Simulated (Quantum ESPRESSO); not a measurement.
# O K edges of AlBiO3, LiCuO2 and ThSO

What does the O K edge say about the empty states of the neighbours?

Each spectrum comes from a core-hole supercell calculation (Quantum ESPRESSO XSpectra, PBEsol (with +U on some cations), full core hole (charged cell), supercells with 5.4 to 5.6 Å between holes, Lorentzian half width 0.4 eV up to 4 eV, rising linearly to 1.75 eV at 25 eV (folded afterwards from narrower runs), without spin-orbit coupling). Logs are left out.

## 1. The absorbers

| crystal | absorber's surroundings | own zero (eV) | rising edge (eV) | first and strongest maxima up to 24 eV above its own zero, eV (height) |
| --- | --- | --- | --- | --- |
| AlBiO3 (R3c) | 1 Al at 1.85 Å, 1 Al at 2.00 Å and 1 Bi at 2.25 Å (distorted T-shaped, site symmetry 1) | 528.1 | 528.5 | 1.9 eV (1.73), 6.7 eV (1.36), 9.4 eV (1.95) and 19.9 eV (0.67) |
| LiCuO2 (Pnnm) | 2 Cu at 1.87 Å (bent, 95°, site symmetry m) | 525.4 | 525.0 | 0.4 eV (1.86) and 10.5 eV (2.20) |
| ThSO (P4/nmm) | 4 Th at 2.40 Å (tetrahedral, site symmetry -4m2) | 527.4 | 528.7 | 2.6 eV (1.77), 5.0 eV (2.14), 9.0 eV (0.94) and 18.6 eV (0.76) |

The rising edge is the photon energy at which the scaled intensity first reaches 0.6 (total-energy differences plus the lowest empty eigenvalue of the charged cell, less 8.9 eV, the free-atom term for the hole's spin); it carries a common error. In the free atom PBEsol prices this hole about 2 eV below PBE, which is itself good to a few eV.

## 2. The spectra

Energy from 525.4 eV, the lowest zero; each curve has a mean of 1 over its first 20 eV:

```
E (eV)  AlBiO3  LiCuO2  ThSO
 -2.00    0.04    0.10  0.04
 -1.25    0.05    0.18  0.05
 -0.50    0.05    0.52  0.06
  0.25    0.07    1.76  0.07
  1.00    0.09    0.90  0.10
  1.75    0.13    0.28  0.14
  2.50    0.27    0.17  0.25
  3.25    0.79    0.16  0.65
  4.00    1.40    0.18  1.47
  4.75    1.64    0.23  1.74
  5.50    0.89    0.35  1.16
  6.25    0.62    0.61  1.89
  7.00    0.59    1.05  2.13
  7.75    0.83    1.54  1.99
  8.50    1.09    1.91  1.58
  9.25    1.35    2.02  0.97
 10.00    1.22    2.13  0.82
 10.75    1.51    2.16  0.93
 11.50    1.84    1.82  0.88
 12.25    1.93    1.55  0.80
 13.00    1.58    1.24  0.83
 13.75    1.28    1.00  0.83
 14.50    1.09    0.85  0.77
 15.25    0.93    0.80  0.74
 16.00    0.79    0.81  0.75
 16.75    0.66    0.82  0.75
 17.50    0.60    0.77  0.77
 18.25    0.59    0.69  0.75
 19.00    0.59    0.65  0.71
 19.75    0.61    0.65  0.72
 20.50    0.64    0.63  0.75
 21.25    0.66    0.60  0.73
 22.00    0.67    0.58  0.65
 22.75    0.67    0.58  0.59
 23.50    0.66    0.62  0.56
 24.25    0.64    0.66  0.54
 25.00    0.64    0.68  0.53
 25.75    0.64    0.69  0.52
 26.50    0.64    0.69  0.52
 27.25    0.63    0.70  0.53
 28.00    0.61    0.73  0.55
 28.75    0.60    0.77  0.58
 29.50    0.59    0.79  0.61
 30.25    0.60    0.80  0.63
 31.00    0.62    0.79  0.67
 31.75    0.63    0.78  0.73
```

## 3. Reading

After the best relative shift (up to 4 eV allowed) the most alike pair, LiCuO2 (Pnnm) and AlBiO3 (R3c), differs by 44 % r.m.s., the least alike, ThSO (P4/nmm) and LiCuO2 (Pnnm), by 50 %. Between 0 and 20 eV on the axis shown, these two part most near 0.4 eV, where LiCuO2 (Pnnm) is higher by 1.8. The rising edges span 3.7 eV, lowest for LiCuO2 (Pnnm). For AlBiO3 (R3c): a K edge sees empty p states on the absorber. For LiCuO2 (Pnnm): a K edge sees empty p states; the first features are O p mixed into the empty d states of the Cu neighbours, and the broad ones above probably into the cations' higher empty bands. For ThSO (P4/nmm): a K edge sees empty p states; the first features are O p mixed into the empty 5f states of Th, followed by its 6d bands.

The starting moments shrank to 0.00 μB or less, so this is hardly a magnetic state. Spin–orbit coupling, which splits the actinide's 5f states by about 1 eV, is left out, and the +U state reached may not be the lowest. Lifetime broadening is put in by hand, and intensities beyond about 20 eV depend on it. All cells keep the holes under 6.5 Å apart, so shapes are probably not fully converged. The structures are entries of the Crystallography Open Database and the Materials Project (computed), used as given.

Measured cost of this study's runs, whether or not they are used above, on shared hosts:

| program | run | level | formula | atoms | k-mesh | cutoff | core hole | hardware | runs | wall time |
| --- | --- | --- | --- | --- | --- | --- | --- | --- | --- | --- |
| Quantum ESPRESSO's pw.x | SCF | PBEsol | ThSO | 6 | 7×7×4 | 88 Ry | – | 8 MPI ranks of Arm Neoverse V2 | 1 | 64 s |
| Quantum ESPRESSO's pw.x | SCF | PBEsol | ThSO | 12 | 4×4×4 | 88 Ry | various | 8 MPI ranks of Arm Neoverse V2 | 2 | 2.1 to 2.4 min each |
| Quantum ESPRESSO's ld1.x | pseudopotential | PBEsol | ThSO | 12 | – | – | FCH | 1 thread of Arm Neoverse V2 | 1 | 0.67 s |
| Quantum ESPRESSO's xspectra.x | absorption spectrum | PBEsol | ThSO | 12 | 4×4×4 | 88 Ry | FCH | 8 MPI ranks of Arm Neoverse V2 | 1 | 3.1 min |
| Quantum ESPRESSO's pw.x | SCF | PBEsol+U, spin-polarised | LiCuO2 | 8 | 5×5×10 | 50 Ry | – | 4 MPI ranks of Arm Neoverse V1 | 1 | 2.6 min |
| Quantum ESPRESSO's pw.x | SCF | PBEsol+U, spin-polarised | LiCuO2 | 16 | 4×4×4 | 50 Ry | various | 4 MPI ranks of Arm Neoverse V1 | 3 | 5.3 to 6.1 min each |
| Quantum ESPRESSO's ld1.x | pseudopotential | PBEsol+U | LiCuO2 | 16 | – | – | FCH | 1 thread of Arm Neoverse V1 | 1 | 0.65 s |
| Quantum ESPRESSO's xspectra.x | absorption spectrum | PBEsol+U | LiCuO2 | 16 | 5×5×5 | 50 Ry | FCH | 4 MPI ranks of Arm Neoverse V1 | 1 | 13 min |
| Quantum ESPRESSO's pw.x | SCF | PBEsol | AlBiO3 | 10 | 5×5×5 to 6×6×6 | 50 Ry | various | 4 MPI ranks of Intel Xeon 6975P-C (Granite Rapids) | 3 | 28 s to 1.9 min each |
| Quantum ESPRESSO's ld1.x | pseudopotential | PBEsol | AlBiO3 | 10 | – | – | FCH | 1 thread of Intel Xeon 6975P-C (Granite Rapids) | 1 | 0.78 s |
| Quantum ESPRESSO's xspectra.x | absorption spectrum | PBEsol | AlBiO3 | 10 | 6×6×6 | 50 Ry | FCH | 4 MPI ranks of Intel Xeon 6975P-C (Granite Rapids) | 1 | 2.8 min |

Each time is that of one step. Some steps read the files of earlier runs, which need not all be listed here.

[Logs are printed without paths, hosts, clocks, repeated set-up lines and the standing remarks that a program may print on its own settings, such as how far it seeks lower states.]

[Hosts, paths, dates, database ids (printed as entryN), source tags and the programs' standing remarks are cut or masked in the printed files.]

[This study's Quantum ESPRESSO runs used version 7.5.]
